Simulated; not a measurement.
# Levels of theory for the phonons of LuPd3 (Pm-3m), part 2 of 2

Aim: how much do the phonons of LuPd3 (Pm-3m) hang on the functional and the potentials, and what does each cost?

DFT PBEsol, scalar-relativistic, plane waves, PAW; PAW set soft_1 (the session's first sound run).

So far. Step 3 (Relaxing to small forces for the phonons): The forces vanish by symmetry and the pressure is 0.000 GPa, within the tolerances set. The cell now holds 16.21 Å³/atom.

## (4) Phonons at this level, level PBEsol, PAW; PAW set soft 1

Phonons at the base level, against which the other rungs are read.

File input.yaml:

```yaml
crystal:
  lattice:
    - [4.0177273281, 0.0, 0.0]
    - [0.0, 4.0177273281, 0.0]
    - [0.0, 0.0, 4.0177273281]
  atoms:
    - { symbol: Lu, position: [0.0, 0.0, 0.0] }
    - { symbol: Pd, position: [0.0, 0.5, 0.5] }
    - { symbol: Pd, position: [0.5, 0.0, 0.5] }
    - { symbol: Pd, position: [0.5, 0.5, 0.0] }
kpoints:
  mp_grid: { grid: [12, 12, 12] }
hamiltonian:
  xc: pbesol
  pseudopotentials: { kind: paw, paw: { folder: soft_1 }, xc_functional: pbe }
scf:
  occupations: { method: methfessel_paxton, width: 0.2 }
output:
  eigenvalues: true
phonons:
  method: dfpt
```

The run is started by

```bash
dft run input.yaml --threads 4 --pin off --max-ram 16384MiB --backend cpu --events-out ev --progress --plain --runs-dir out
```

Numbers of over 12 decimals in the logs are rounded to 6 here.

The program printed:

```text
zone centre: on kpoints.mp_grid the ground state, and the responses unless they are solved on pairs of k-points, stand on 343 of the mesh's 1728 k-points, reduced under 8 symmetry operations, with k and −k counted as one. Each operation leaves every solved displacement unchanged or reverses it
[...]
Crystal: 4 atoms, lattice volume = 64.855 Å³
Basis set: ecut = 420 eV, 1309 PW (Γ), exchange–correlation on 54×54×54 points (8 copies of the dense FFT grid, shifted against one another)
Bands: 48, of which v1, the nominal top of the filled ones, is band 40 counted from 1 (39 counted from 0)
Symmetry: 48 space group operations
k-points: 343 of 1728 (irreducible under 8 space group operations)
[...]
SCF iter   1: F=—  HF=-35363.184748 eV  |F-HF|=—  |Δ(HF+E_count)|=         —  Δρ=4.44e-1  dr2=2.36e2  ethr=3.10e-3  ⟨swp⟩=6.9  Hψ=71797  notcnv=0
[...]
SCF iter  16: F=-35335.767461 eV  HF=-35335.767461 eV  |F-HF|=0.00e0  |Δ(HF+E_count)|=  1.46e-11  S|Δr|=    0.00e0  Δρ=5.57e-8  dr2=1.53e-12  ethr=1.00e-12  ⟨swp⟩=17.4  Hψ=131550  notcnv=0
SCF 1 converged in 16 iterations: F = -35335.767461 eV  dr2 = 1.53e-12
[...]
DFPT response loops at Γ: preconditioner auto → Kerker (q_TF=auto, 2.820 Å⁻¹) (partly filled bands, converged f_vac=0.000); β = 1.00, the filter's whole step (`scf.mixing.beta` (0.50) is not read by the response loops under this deck's `scf.mixing.preconditioner`; to damp them name `kerker` or `kerker_dos`, under which they read `scf.mixing.beta`, and type it under 1.00, their step now; both keys bind the ground state too); Broyden in place of MSR1
SCF converged after 16 iterations
[...]
Free energy (F): -35335.767461 eV
[...]
Internal energy: -35335.764104 eV  (E = F + TS)
E sigma→0 (E₀):  -35335.766622 eV
Entropy (-TS):   -0.003357 eV (-0.839 meV/atom)
Fermi energy:    19.363731 eV
[...]
--- Band table (eV; the first three rows and the last of 343) ---
  k-point 0: bands = [... 36 lower, 19.4723, 19.4723, 19.4723, 22.9739, 22.9739, 22.9739, 23.5478, 23.5478, ... 4 higher]
  k-point 1: bands = [... 36 lower, 19.3136, 19.3136, 19.4724, 22.2853, 22.9851, 22.9851, 23.4960, 23.9492, ... 4 higher]
  k-point 2: bands = [... 36 lower, 18.9112, 18.9112, 19.4728, 21.2128, 22.9189, 22.9189, 23.3508, 24.2464, ... 4 higher]
  k-point 342: bands = [... 36 lower, 19.1379, 19.1379, 20.2265, 20.9840, 20.9840, 20.9840, 22.4748, 22.4748, ... 4 higher]
--- Phonons (Γ-DFPT): 3 representative perturbations + reference, on 343 of 1728 k-points (Σ response iterations 9) ---
  k mesh reduced under 8 symmetry operations, with k and −k counted as one. Each operation leaves every solved displacement unchanged or reverses it
  ASR residual: 9.295e-5 → 0.000e0 eV/Å²; symmetrization residual: 1.095e-6 eV/Å²
  ASR residual per site (eV/Å²): 1.04e-5 9.29e-5 9.29e-5 9.29e-5
  Γ frequencies (cm⁻¹): 0.00 0.00 0.00 115.63 115.63 115.63 139.51 139.51 139.51 183.21 183.21 183.21
  non-analytic LO–TO correction: not included (Born effective charges unavailable; polar crystals: no LO–TO splitting at Γ)
```

Run time: 1.9 min. Hardware: 4 threads of Arm Neoverse V2, shared host; peak memory 3 GiB; 7.2 min of CPU time.

The column dr2 measures how far the density is from self-consistency, as an energy; F and HF (Harris–Foulkes) agree once it is small.

Numbers from this step:

```
sum-rule residual before enforcement                    : 9.29e-5 eV/Å²
point group                                             : m-3m
highest optical mode at the zone centre (no LO-TO term) : 183.2 cm⁻¹
lowest optical zone-centre mode                         : 115.6 cm⁻¹
```

Patterns of degenerate modes are one choice out of their space. The modes at Γ (shares of kinetic energy by element, %):

```csv
mode,frequency (cm⁻¹),symmetry,Lu %,Pd %
1,0.0,acoustic,35,65
2,0.0,acoustic,35,65
3,0.0,acoustic,35,65
4,115.6,T1u,52,48
5,115.6,T1u,52,48
6,115.6,T1u,52,48
7,139.5,T2u,0,100
8,139.5,T2u,0,100
9,139.5,T2u,0,100
10,183.2,T1u,13,87
11,183.2,T1u,13,87
12,183.2,T1u,13,87
```

Displacements in mode 4 (115.6 cm⁻¹), the largest set to 1:
```
Lu1  0.00 -0.51  0.84
Pd2  0.00  0.11 -0.19
Pd3  0.00  0.60 -0.19
Pd4  0.00  0.11 -1.00
```

Displacements in mode 12 (183.2 cm⁻¹), the largest set to 1:
```
Lu1  0.00 -0.09  0.48
Pd2  0.00  0.17 -0.90
Pd3  0.00 -0.19 -0.90
Pd4  0.00  0.17  1.00
```

Acoustic zeros apart, the lowest mode solved is real, 116 cm⁻¹.

## (5) Relaxation at the next level

LDA is the simplest rung. It overbinds, so a smaller cell is to be expected. The cell is relaxed at this level first, starting from the base cell; the level goes from PBEsol, PAW; PAW set soft_1 to LDA, PAW; PAW set soft_1.

This step: DFT LDA, scalar-relativistic, plane waves, PAW; PAW set soft_1.

input.yaml, the sections that differ from step 4:

```yaml
hamiltonian:
  xc: lda
  pseudopotentials: { kind: paw, paw: { folder: soft_1 }, xc_functional: pbe }
output:
  forces: true
  stress: true
  eigenvalues: true
relax:
  adjacent_minimum: "off"
  f_tol: 0.001
  max_steps: 60
  cell: { stress_tol: 0.01 }
# crystal, kpoints, scf: as in step 4
# phonons: removed
```

The program printed:

```text
[...]
Crystal: 4 atoms, lattice volume = 64.855 Å³
Basis set: ecut = 420 eV, 1309 PW (Γ)
Bands: 48, of which v1, the nominal top of the filled ones, is band 40 counted from 1 (39 counted from 0)
Symmetry: 48 space group operations
[...]
k-points: 84 of 1728
[...]
--- Relaxed structure (5 steps of the walk, 4 accepted, 1 SCFs on fresh bases) ---
[...]
cell:  # Å, volume = 62.7799 Å³
    - [3.974418, 0, 0]
    - [0, 3.974418, 0.0]
    - [0, 0.0, 3.974418]
  atoms:
    - { symbol: Lu, position: [0, 0, 0] }
    - { symbol: Pd, position: [0, 0.5, 0.5] }
    - { symbol: Pd, position: [0.5, 0, 0.5] }
    - { symbol: Pd, position: [0.5, 0.5, 0] }
[key lines of the parts left out:]
SCF converged after 8 iterations
Free energy (F): -35031.053427 eV
Fermi energy:    19.963536 eV
P = ⅓ Tr σ = 0.0026 GPa (0.026 kbar)
```

Elapsed: 27 s, on 4 threads; peak memory 0.51 GiB; 1.8 min of CPU time.

The steps of the relaxation:

```csv
step,energy less that of the first step (eV),largest force component (eV/Å),pressure (GPa),volume (Å³)
1,0.0000,0.0000,-5.25,64.85
2,0.0438,0.0000,9.31,59.88
3,-0.0354,0.0000,-0.52,62.97
4,-0.0357,0.0000,0.03,62.77
5,-0.0357,0.0000,0.00,62.78
6*,-0.0351,0.0000,0.00,62.78
```

Relaxation steps marked * repeat the geometry before them on a plane-wave basis chosen anew for their cell, so energy and pressure can jump there. Relaxation step 2 was tried and not accepted.

Forces are held to the 48 operations that the run works with; a distortion that breaks them can't arise in this run.

```csv
"conventional cell, symmetrised",before,after,change
a (Å),4.018,3.974,-1.1 %
b (Å),4.018,3.974,-1.1 %
c (Å),4.018,3.974,-1.1 %
volume (Å³/atom),16.21,15.69,-3.2 %
```

This step gave:

| Quantity | Value |
| --- | --- |
| pressure | 0.002623 GPa |
| volume per atom | 15.69 Å³ |

The volume is 15.69 Å³/atom, -3.2 % against the base level.

## (6) Phonons at this level, level LDA, PAW; PAW set soft 1

Phonons at this level's own cell.

input.yaml, the sections that differ from step 5:

```yaml
crystal:
  lattice:
    - [3.974418155, 0.0, 0.0]
    - [0.0, 3.974418155, 0.0]
    - [0.0, 0.0, 3.974418155]
  atoms:
    - { symbol: Lu, position: [0.0, 0.0, 0.0] }
    - { symbol: Pd, position: [0.0, 0.5, 0.5] }
    - { symbol: Pd, position: [0.5, 0.0, 0.5] }
    - { symbol: Pd, position: [0.5, 0.5, 0.0] }
output:
  eigenvalues: true
phonons:
  method: dfpt
# kpoints, hamiltonian, scf: as in step 5
# relax: removed
```

The program printed:

```text
[...]
Crystal: 4 atoms, lattice volume = 62.780 Å³
Basis set: ecut = 420 eV, 1237 PW (Γ), exchange–correlation on 54×54×54 points (8 copies of the dense FFT grid, shifted against one another)
Bands: 48, of which v1, the nominal top of the filled ones, is band 40 counted from 1 (39 counted from 0)
Symmetry: 48 space group operations
k-points: 343 of 1728 (irreducible under 8 space group operations)
[...]
k-point 2: bands = [... 36 lower, 19.4974, 19.4974, 20.0923, 21.8708, 23.6036, 23.6036, 24.0410, 24.9501, ... 4 higher]
  k-point 342: bands = [... 36 lower, 19.7410, 19.7410, 20.7949, 21.6952, 21.6952, 21.6952, 23.1595, 23.1595, ... 4 higher]
[...]
ASR residual: 1.040e-4 → 0.000e0 eV/Å²; symmetrization residual: 1.683e-6 eV/Å²
  ASR residual per site (eV/Å²): 5.28e-7 1.04e-4 1.04e-4 1.04e-4
[...]
[key lines of the parts left out:]
SCF converged after 16 iterations
Free energy (F): -35031.053429 eV
Fermi energy:    19.963536 eV
```

Wall time 1.9 min (4 threads); peak memory 2.9 GiB.

Numbers from this step:

```
sum-rule residual before enforcement                    : 1.04e-4 eV/Å²
highest optical mode at the zone centre (no LO-TO term) : 191.6 cm⁻¹
lowest optical zone-centre mode                         : 119.7 cm⁻¹
```

Patterns of degenerate modes are one choice out of their space. The modes at Γ (shares of kinetic energy by element, %):

```csv
mode,frequency (cm⁻¹),symmetry,Lu %,Pd %
1,0.0,acoustic,35,65
2,0.0,acoustic,35,65
3,0.0,acoustic,35,65
4,119.7,T1u,53,47
5,119.7,T1u,53,47
6,119.7,T1u,53,47
7,144.0,T2u,0,100
8,144.0,T2u,0,100
9,144.0,T2u,0,100
10,191.6,T1u,12,88
11,191.6,T1u,12,88
12,191.6,T1u,12,88
```

The highest optical mode at the zone centre (no LO-TO term) is 191.6 cm⁻¹, +8.4 cm⁻¹ against the base run, at a volume -3.2 % from the base. Acoustic zeros apart, the lowest mode solved is real, 120 cm⁻¹.

## (7) Summary of results

```yaml
highest_optical_mode_at_the_zone_centre_no_lo_to_term_pbesol_paw_paw_set_soft_1: 183 cm⁻¹
highest_optical_mode_at_the_zone_centre_no_lo_to_term_lda_paw_paw_set_soft_1: 192 cm⁻¹
```

What this shows: Across the rungs the highest optical mode at the zone centre (no LO-TO term) spans 183 cm⁻¹ (PBEsol, PAW; PAW set soft_1) to 192 cm⁻¹ (LDA, PAW; PAW set soft_1), a spread of 4.6 % of the base value, while the cell spans 15.69 (LDA, PAW; PAW set soft_1) to 16.21 Å³/atom (PBEsol, PAW; PAW set soft_1). The phonon runs cost from 7.1 min (LDA, PAW; PAW set soft_1) to 7.2 min (PBEsol, PAW; PAW set soft_1) of CPU time. The lowest optical mode at Γ spans 116 cm⁻¹ (PBEsol, PAW; PAW set soft_1) to 120 cm⁻¹ (LDA, PAW; PAW set soft_1). With no gap, or one that is small against the smearing, the frequencies hang on the k mesh and the smearing, most of all near Kohn anomalies. The phonon runs are without spin polarisation, although the cell has an odd electron count. Spin-orbit coupling is left out, which can matter for the heavy elements here. The PAW files were made for PBE and serve the other functionals too. These are harmonic frequencies at zero temperature: anharmonic shifts, linewidths and thermal expansion are left out.

[Logs are printed without paths, hosts, clocks, repeated set-up lines and the standing remarks that a program may print on its own settings, such as how far it seeks lower states.]

[Hosts, paths, dates, database ids (printed as entryN), source tags and the programs' standing remarks are cut or masked in the printed files.]
